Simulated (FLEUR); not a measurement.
# Magnetic state of HoAg from several starts, part 2 of 3

Aim: find out whether HoAg carries moments, and which collinear order costs least.

FLEUR MaX-R8.1; PBE with U = 6.7 eV, J = 0.7 eV on Ho f; all-electron FLAPW, Dirac cores, scalar-relativistic bands.

So far, largest spin moment in the muffin-tin sphere (μB): step 2 (run 1 (ferro +)) 4.04.

### 3. Run 2 (antiferro q=(1/2,1/2,1/2) +-)

An opposed order shows whether neighbours prefer unlike signs.

This order needs a doubled cell of 4 atoms. The mesh is halved along the doubled vector, so that both cells sample the same points. The k list default-1 (kpts.xml, not shown) is a Γ-centred 3×6×6 mesh.

inp.xml reads:

```
<?xml version="1.0" encoding="UTF-8" standalone="no"?>
<fleurInput fleurInputVersion="0.39">
   <comment>
      HoAg
   </comment>
   <calculationSetup>
      <cutoffs Kmax="3.6" Gmax="10.8" GmaxXC="10.8" numbands="0"/>
      <scfLoop itmax="130" minDistance="0.0001" maxIterBroyd="15" imix="Anderson" alpha="0.05" precondParam="0.0" spinf="2.0" sdNocoIR="T"/>
      <coreElectrons ctail="T" frcor="F" kcrel="0" coretail_lmax="0"/>
      <xcFunctional name="pbe" relativisticCorrections="F"/>
      <magnetism jspins="2"/>
      <soc l_soc="F" theta="0.0" phi="0.0" spav="F"/>
      <expertModes spex="0" secvar="F"/>
      <geometryOptimization l_f="F" forcealpha="1.0" forcemix="BFGS" epsdisp="0.00001" epsforce="0.00001"/>
      <ldaU l_linMix="F" mixParam="0.05" spinf="1.0"/>
   </calculationSetup>
   <cell>
      <bzIntegration valenceElectrons="76.0" mode="hist" fermiSmearingEnergy="0.00183747">
         <kPointListSelection listName="default-1"/>
         <xi:include xmlns:xi="http://www.w3.org/2001/XInclude" href="kpts.xml"> </xi:include>
      </bzIntegration>
      <xi:include xmlns:xi="http://www.w3.org/2001/XInclude" href="sym.xml"> </xi:include>
      <bulkLattice scale="1.0">
         <bravaisMatrix>
            <row-1>   13.6060280971199994     0.0000000000000000     0.0000000000000000</row-1>
            <row-2>    6.8030140485599997     6.8030140485599997     0.0000000000000000</row-2>
            <row-3>    6.8030140485599997     0.0000000000000000     6.8030140485599997</row-3>
         </bravaisMatrix>
      </bulkLattice>
   </cell>
   <atomSpecies>
      <species name="Holmium (H4.001" element="Ho" atomicNumber="67">
         <mtSphere radius="2.8" gridPoints="925" logIncrement="0.014"/>
         <atomicCutoffs lmax="10" lnonsphr="8"/>
         <electronConfig flipSpins="F">
            <coreConfig>(1s1/2) (2s1/2) (2p1/2) (2p3/2) (3s1/2) (3p1/2) (3p3/2) (4s1/2) (3d3/2) (3d5/2) (4p1/2) (4p3/2) (4d3/2) (4d5/2)</coreConfig>
            <valenceConfig>(5s1/2) (5p1/2) (5p3/2) (6s1/2) (4f5/2) (4f7/2)</valenceConfig>
            <stateOccupation state="(4f5/2)" spinUp="3.0" spinDown="1.7142857142857"/>
            <stateOccupation state="(4f7/2)" spinUp="4.0" spinDown="2.2857142857143"/>
         </electronConfig>
         <energyParameters s="6" p="6" d="5" f="4"/>
         <ldaU l="3" U="6.7" J="0.7" l_amf="F"/>
         <lo type="SCLO" l="0" n="5" eDeriv="0"/>
         <lo type="SCLO" l="1" n="5" eDeriv="0"/>
      </species>
      <species name="Holmium (H-4.001" element="Ho" atomicNumber="67">
         <mtSphere radius="2.8" gridPoints="925" logIncrement="0.014"/>
         <atomicCutoffs lmax="10" lnonsphr="8"/>
         <electronConfig flipSpins="F">
            <coreConfig>(1s1/2) (2s1/2) (2p1/2) (2p3/2) (3s1/2) (3p1/2) (3p3/2) (4s1/2) (3d3/2) (3d5/2) (4p1/2) (4p3/2) (4d3/2) (4d5/2)</coreConfig>
            <valenceConfig>(5s1/2) (5p1/2) (5p3/2) (6s1/2) (4f5/2) (4f7/2)</valenceConfig>
            <stateOccupation state="(4f5/2)" spinUp="1.7142857142857" spinDown="3.0"/>
            <stateOccupation state="(4f7/2)" spinUp="2.2857142857143" spinDown="4.0"/>
         </electronConfig>
         <energyParameters s="6" p="6" d="5" f="4"/>
         <ldaU l="3" U="6.7" J="0.7" l_amf="F"/>
         <lo type="SCLO" l="0" n="5" eDeriv="0"/>
         <lo type="SCLO" l="1" n="5" eDeriv="0"/>
      </species>
      <species name="Silver (Ag)" element="Ag" atomicNumber="47">
         <mtSphere radius="2.8" gridPoints="925" logIncrement="0.014"/>
         <atomicCutoffs lmax="10" lnonsphr="8"/>
         <electronConfig flipSpins="F">
            <coreConfig>(1s1/2) (2s1/2) (2p1/2) (2p3/2) (3s1/2) (3p1/2) (3p3/2) (4s1/2) (3d3/2) (3d5/2)</coreConfig>
            <valenceConfig>(4p1/2) (4p3/2) (5s1/2) (4d3/2) (4d5/2)</valenceConfig>
            <stateOccupation state="(5s1/2)" spinUp="0.500000" spinDown="0.500000"/>
         </electronConfig>
         <energyParameters s="5" p="5" d="4" f="4"/>
         <lo type="SCLO" l="1" n="4" eDeriv="0"/>
      </species>
   </atomSpecies>
   <atomGroups>
      <atomGroup species="Holmium (H4.001">
         <relPos label="                   1">1.000/2.000 1.000/2.000 1.000/2.000</relPos>
         <force calculate="T" relaxXYZ="TTT"/>
      </atomGroup>
      <atomGroup species="Holmium (H-4.001">
         <relPos label="                   2">.0000000000 1.000/2.000 1.000/2.000</relPos>
         <force calculate="T" relaxXYZ="TTT"/>
      </atomGroup>
      <atomGroup species="Silver (Ag)">
         <relPos label="                   3">-1.000/4.000 .0000000000 .0000000000</relPos>
         <relPos label="                   4">1.000/4.000 .0000000000 .0000000000</relPos>
         <force calculate="T" relaxXYZ="TTT"/>
      </atomGroup>
   </atomGroups>
   <output dos="F" band="F" slice="F">
      <bandDOS minEnergy="-.5*Htr" maxEnergy="0.5*Htr" sigma="0.015" storeEVData="T"/>
      <plotting iplot="0" polar="F">
         <plot TwoD="T" vec1="  1.0  0.0  0.0" vec2="  0.0  1.0  0.0" vec3="  0.0  0.0  1.0" zero="  0.0  0.0  0.0" file="plot"/>
      </plotting>
      <moessbauerParams electricFieldGradient="F" isomerShift="F" coreHyperfine="F" valenceHyperfine="F"/>
   </output>
</fleurInput>
```

crystal.txt reads:

```
HoAg
&input film=F cartesian=F /
7.20000000000  0.00000000000  0.00000000000
3.60000000000  3.60000000000  0.00000000000
3.60000000000  0.00000000000  3.60000000000
1.8897261246
1.0 1.0 1.0

4
67 0.75000000000  0.50000000000  0.50000000000 : 4.001
67 0.25000000000  0.50000000000  0.50000000000 : -4.001
47 0.00000000000  0.00000000000  0.00000000000
47 0.50000000000  0.00000000000  0.00000000000

&kpt div1=3 div2=6 div3=6 gamma=T /
```

The run is started by

```bash
$ OMP_NUM_THREADS=1 inpgen -f crystal.txt > inpgen.log  # inp.xml is then edited as shown
$ OMP_NUM_THREADS=1 mpirun -n 4 fleur_MPI > fleur.log
```

The log of the run:

```text
[banner, memory and clock lines left out]
Welcome to FLEUR        (www.flapw.de)
      MaX-Release 8.1          (www.max-centre.eu)

 ========== k-point set info ==========
 Selected k-point list: default-1
 k-point list type: mesh
 3 x 6 x 6
 Number of k points: 20

 ------------Calculation Setup---------------------------
 Number of PE/node        :            4
 Number of OMP-threads    :            1
 k-points in parallel     :            4
 pe's per k-point         :            1
 No of k-point loops      :            5
 Eigenvalue solver        :       lapack
 Number of basis functions:          555
 Approximate size of matrices (H+S) per k-point:         0.005 GB
 Iteration:     1   Distance:      51.08568470 me/bohr^3
 Iteration:     2   Distance:      47.94505456 me/bohr^3
 Iteration:     3   Distance:      38.20446630 me/bohr^3
 Iteration:     4   Distance:     104.77693090 me/bohr^3
 Iteration:     5   Distance:      74.86063593 me/bohr^3
 Iteration:     6   Distance:       8.69808365 me/bohr^3
 Iteration:     7   Distance:       3.90801937 me/bohr^3
 Iteration:     8   Distance:       3.18016972 me/bohr^3
 Iteration:     9   Distance:       2.12500600 me/bohr^3
 Iteration:    10   Distance:       1.82382416 me/bohr^3
 Iteration:    11   Distance:       1.67578988 me/bohr^3
 Iteration:    12   Distance:       1.46089796 me/bohr^3
 Iteration:    13   Distance:       1.46905121 me/bohr^3
 Iteration:    14   Distance:       1.16556044 me/bohr^3
 Iteration:    15   Distance:       1.14150819 me/bohr^3
 Iteration:    16   Distance:       1.11462930 me/bohr^3
 Iteration:    17   Distance:       0.87524038 me/bohr^3
 Iteration:    18   Distance:       0.20969527 me/bohr^3
 Iteration:    19   Distance:       0.45788943 me/bohr^3
 Iteration:    20   Distance:       0.13615644 me/bohr^3
 Iteration:    21   Distance:       0.02031827 me/bohr^3
 Iteration:    22   Distance:       0.01640937 me/bohr^3
 Iteration:    23   Distance:       0.00373514 me/bohr^3
 Iteration:    24   Distance:       0.00224104 me/bohr^3
 Iteration:    25   Distance:       0.00036234 me/bohr^3
 Iteration:    26   Distance:       0.00005524 me/bohr^3

 ********************************************************************
 Run finished successfully
 Stop message:
   all done
 ********************************************************************

--- out.xml (last complete iteration) ---
<iteration numberForCurrentRun="   26" overallNumber="   26">
         [... left out ...]
         <bandgap value="0.0000000000" units="eV"/>
         <sumValenceSingleParticleEnergies value="-30.0251577541" units="Htr"/>
         <FermiEnergy value="0.3004806154" units="Htr"/>
         <valenceDensity>
            <mtCharges spin="1">
               <mtCharge atomType="1" total="11.5665240" s="1.1395012" p="3.0233177" d="0.4157900" f="6.9849011"/>
               <mtCharge atomType="2" total="7.5002841" s="1.1278335" p="3.0125151" d="0.3492058" f="3.0077466"/>
               <mtCharge atomType="3" total="8.2664069" s="0.3713591" p="3.2364782" d="4.6517667" f="0.0047165"/>
            </mtCharges>
            <mtCharges spin="2">
               <mtCharge atomType="1" total="7.5002841" s="1.1278335" p="3.0125151" d="0.3492058" f="3.0077466"/>
               <mtCharge atomType="2" total="11.5665240" s="1.1395012" p="3.0233177" d="0.4157900" f="6.9849011"/>
               <mtCharge atomType="3" total="8.2664069" s="0.3713591" p="3.2364782" d="4.6517667" f="0.0047165"/>
            </mtCharges>
            <spinDependentCharge spin="1" total="38.0000000" interstitial="2.4003781" mtSpheres="35.5996219"/>
            <spinDependentCharge spin="2" total="38.0000000" interstitial="2.4003781" mtSpheres="35.5996219"/>
            <totalCharge value="76.0000000000"/>
         </valenceDensity>
         [... left out ...]
         <magneticMomentsInMTSpheres units="muBohr">
            <globalMagMoment atomType="1" vec="0.00000   0.00000   4.06624"/>
            <localMagMoment atomType="1" vec="0.00000   0.00000   4.06624"/>
            <globalMagMoment atomType="2" vec="0.00000   0.00000  -4.06624"/>
            <localMagMoment atomType="2" vec="0.00000   0.00000  -4.06624"/>
            <globalMagMoment atomType="3" vec="0.00000   0.00000   0.00000"/>
            <localMagMoment atomType="3" vec="0.00000   0.00000   0.00000"/>
         </magneticMomentsInMTSpheres>
         [... left out ...]
         <totalEnergy value="   -35891.8091907095" units="Htr">
            <sumOfEigenvalues value="   -21875.8705847315">
               <coreElectrons value="-21845.8454269774"/>
               <valenceElectrons value="-30.0251577541"/>
            </sumOfEigenvalues>
            <densityCoulombPotentialIntegral value="-59695.0709642382"/>
            <densityEffectivePotentialIntegral value="-60795.8537975588"/>
            <chargeDenXCDenIntegral value="-842.5930829340"/>
            <FockExchangeEnergyValence value="0.0000000000"/>
            <FockExchangeEnergyCore value="0.0000000000"/>
         [... left out ...]
            <dftUCorrection value="-2.2570545934"/>
            <tkbTimesEntropy value="0.0003565995"/>
            <freeEnergy value="-35891.8095473090"/>
            <extrapolationTo0K value="-35891.8093690092"/>
         </totalEnergy>
         [... left out ...]
         <ldaUDensityMatrixConvergence>
            <distance spin="1" distance="0.000002"/>
            <distance spin="2" distance="0.000002"/>
         </ldaUDensityMatrixConvergence>
         <densityConvergence units="me/bohr^3">
            <chargeDensity spin="1" distance="0.0000310676"/>
            <chargeDensity spin="2" distance="0.0000310675"/>
            <overallChargeDensity distance="0.0000552390"/>
            <spinDensity distance="0.0000284503"/>
         </densityConvergence>
      </iteration>
```

Run time: 54 s. Hardware: 4 MPI ranks of Arm Neoverse V2, shared host; peak memory 0.37 GiB.

Spin moment in the muffin-tin sphere by atom:

```csv
atom,spin moment in the muffin-tin sphere (μB)
Ho1,4.07
Ho2,-4.07
Ag3,0.00
Ag4,0.00
```

Numbers from this step:

- free energy: -976665.8927 eV
- program's band gap on this mesh (in a metal only a level spacing): 0 eV
- magnetization: 0 μB
- final state: antiferromagnetic

It lies 2.80 meV a seeded atom under the first start, and its largest moment is 4.07 μB against 4.04 μB.

### 4. Run 3 (antiferro q=(0,1/2,1/2) +-)

Reversing part of the moments tests the sign of the couplings between them.

The cell is doubled to 4 atoms to hold this order. The mesh is halved along the doubled vector, so that both cells sample the same points. The k list default-1 (kpts.xml, not shown) is a Γ-centred 6×3×6 mesh.

inp.xml, as its differences from that of step 3:

```diff
@@ -24,5 +24,5 @@
          <bravaisMatrix>
-            <row-1>   13.6060280971199994     0.0000000000000000     0.0000000000000000</row-1>
-            <row-2>    6.8030140485599997     6.8030140485599997     0.0000000000000000</row-2>
-            <row-3>    6.8030140485599997     0.0000000000000000     6.8030140485599997</row-3>
+            <row-1>    6.8030140485599997     0.0000000000000000     0.0000000000000000</row-1>
+            <row-2>    0.0000000000000000    13.6060280971199994     0.0000000000000000</row-2>
+            <row-3>    0.0000000000000000     6.8030140485599997     6.8030140485599997</row-3>
          </bravaisMatrix>
@@ -73,3 +73,3 @@
       <atomGroup species="Holmium (H4.001">
-         <relPos label="                   1">1.000/2.000 1.000/2.000 1.000/2.000</relPos>
+         <relPos label="                   1">1.000/2.000 .0000000000 1.000/2.000</relPos>
          <force calculate="T" relaxXYZ="TTT"/>
@@ -77,3 +77,3 @@
       <atomGroup species="Holmium (H-4.001">
-         <relPos label="                   2">.0000000000 1.000/2.000 1.000/2.000</relPos>
+         <relPos label="                   2">1.000/2.000 1.000/2.000 1.000/2.000</relPos>
          <force calculate="T" relaxXYZ="TTT"/>
@@ -81,4 +81,4 @@
       <atomGroup species="Silver (Ag)">
-         <relPos label="                   3">-1.000/4.000 .0000000000 .0000000000</relPos>
-         <relPos label="                   4">1.000/4.000 .0000000000 .0000000000</relPos>
+         <relPos label="                   3">.0000000000 .0000000000 .0000000000</relPos>
+         <relPos label="                   4">.0000000000 1.000/2.000 .0000000000</relPos>
          <force calculate="T" relaxXYZ="TTT"/>
```

crystal.txt reads:

```
HoAg
&input film=F cartesian=F /
3.60000000000  0.00000000000  0.00000000000
0.00000000000  7.20000000000  0.00000000000
0.00000000000  3.60000000000  3.60000000000
1.8897261246
1.0 1.0 1.0

4
67 0.50000000000  0.00000000000  0.50000000000 : 4.001
67 0.50000000000  0.50000000000  0.50000000000 : -4.001
47 0.00000000000  0.00000000000  0.00000000000
47 0.00000000000  0.50000000000  0.00000000000

&kpt div1=6 div2=3 div3=6 gamma=T /
```

The log of the run:

```text
[banner, memory and clock lines left out]
Welcome to FLEUR        (www.flapw.de)
      MaX-Release 8.1          (www.max-centre.eu)

 ========== k-point set info ==========
 Selected k-point list: default-1
 k-point list type: mesh
 6 x 3 x 6
 Number of k points: 32

 [... set-up left out ...]
 Iteration:     1   Distance:      51.08941228 me/bohr^3
 Iteration:     2   Distance:      47.95194721 me/bohr^3
 Iteration:     3   Distance:      38.19096153 me/bohr^3
 Iteration:     4   Distance:     105.01029556 me/bohr^3
 Iteration:     5   Distance:      76.27155404 me/bohr^3
[...]
[... left out ...]
            <freeEnergy value="-35891.8099068135"/>
            <extrapolationTo0K value="-35891.8097150617"/>
         </totalEnergy>
         [... left out ...]
         <ldaUDensityMatrixConvergence>
            <distance spin="1" distance="0.000004"/>
            <distance spin="2" distance="0.000004"/>
         </ldaUDensityMatrixConvergence>
         <densityConvergence units="me/bohr^3">
            <chargeDensity spin="1" distance="0.0000551272"/>
            <chargeDensity spin="2" distance="0.0000550441"/>
            <overallChargeDensity distance="0.0000994277"/>
            <spinDensity distance="0.0000474537"/>
         </densityConvergence>
      </iteration>
```

Elapsed: 81 s, on 4 MPI ranks; peak memory 0.42 GiB; 5.4 min of CPU time.

Spin moment in the muffin-tin sphere by atom:

```csv
atom,spin moment in the muffin-tin sphere (μB)
Ho1,4.10
Ho2,-4.10
Ag3,0.00
Ag4,0.00
```

Read from the output:

* free energy: -976665.9024 eV
* program's band gap on this mesh (in a metal only a level spacing): 5.40e-9 eV
* magnetization: 0 μB
* final state: antiferromagnetic

It lies 7.69 meV a seeded atom under the first start, and its largest moment is 4.10 μB against 4.04 μB.

### 5. Energies of the orders

Free energies are divided by the number of seeded atoms, so that cells of unlike size compare. Wavevectors q in the names are fractions of the primitive cell's reciprocal vectors.

Orders:

```csv
start,final state,typed order kept,energy over the lowest (meV a seeded atom),largest sphere moment (μB),net moment (μB a primitive cell),mesh matched,CPU time (s)
ferro +,ferromagnetic,yes,7.694,4.035,4.04,yes,63.71
"antiferro q=(1/2,1/2,1/2) +-",antiferromagnetic,yes,4.891,4.066,0,yes,215.1
"antiferro q=(0,1/2,1/2) +-",antiferromagnetic,yes,0,4.102,0,yes,321.6
```

(Continued in part 3 of 3.)

[Logs and program files are shortened in this print: banners, set-up blocks, solver, clock and traceback lines can be left out without a mark of their own.]

[Logs are printed without paths, hosts, clocks, repeated set-up lines and the standing remarks that a program may print on its own settings, such as how far it seeks lower states.]

[Hosts, paths, dates, database ids (printed as entryN), source tags and the programs' standing remarks are cut or masked in the printed files.]

[Where a cell is said to come from a database of computed structures, the database is the Materials Project.]
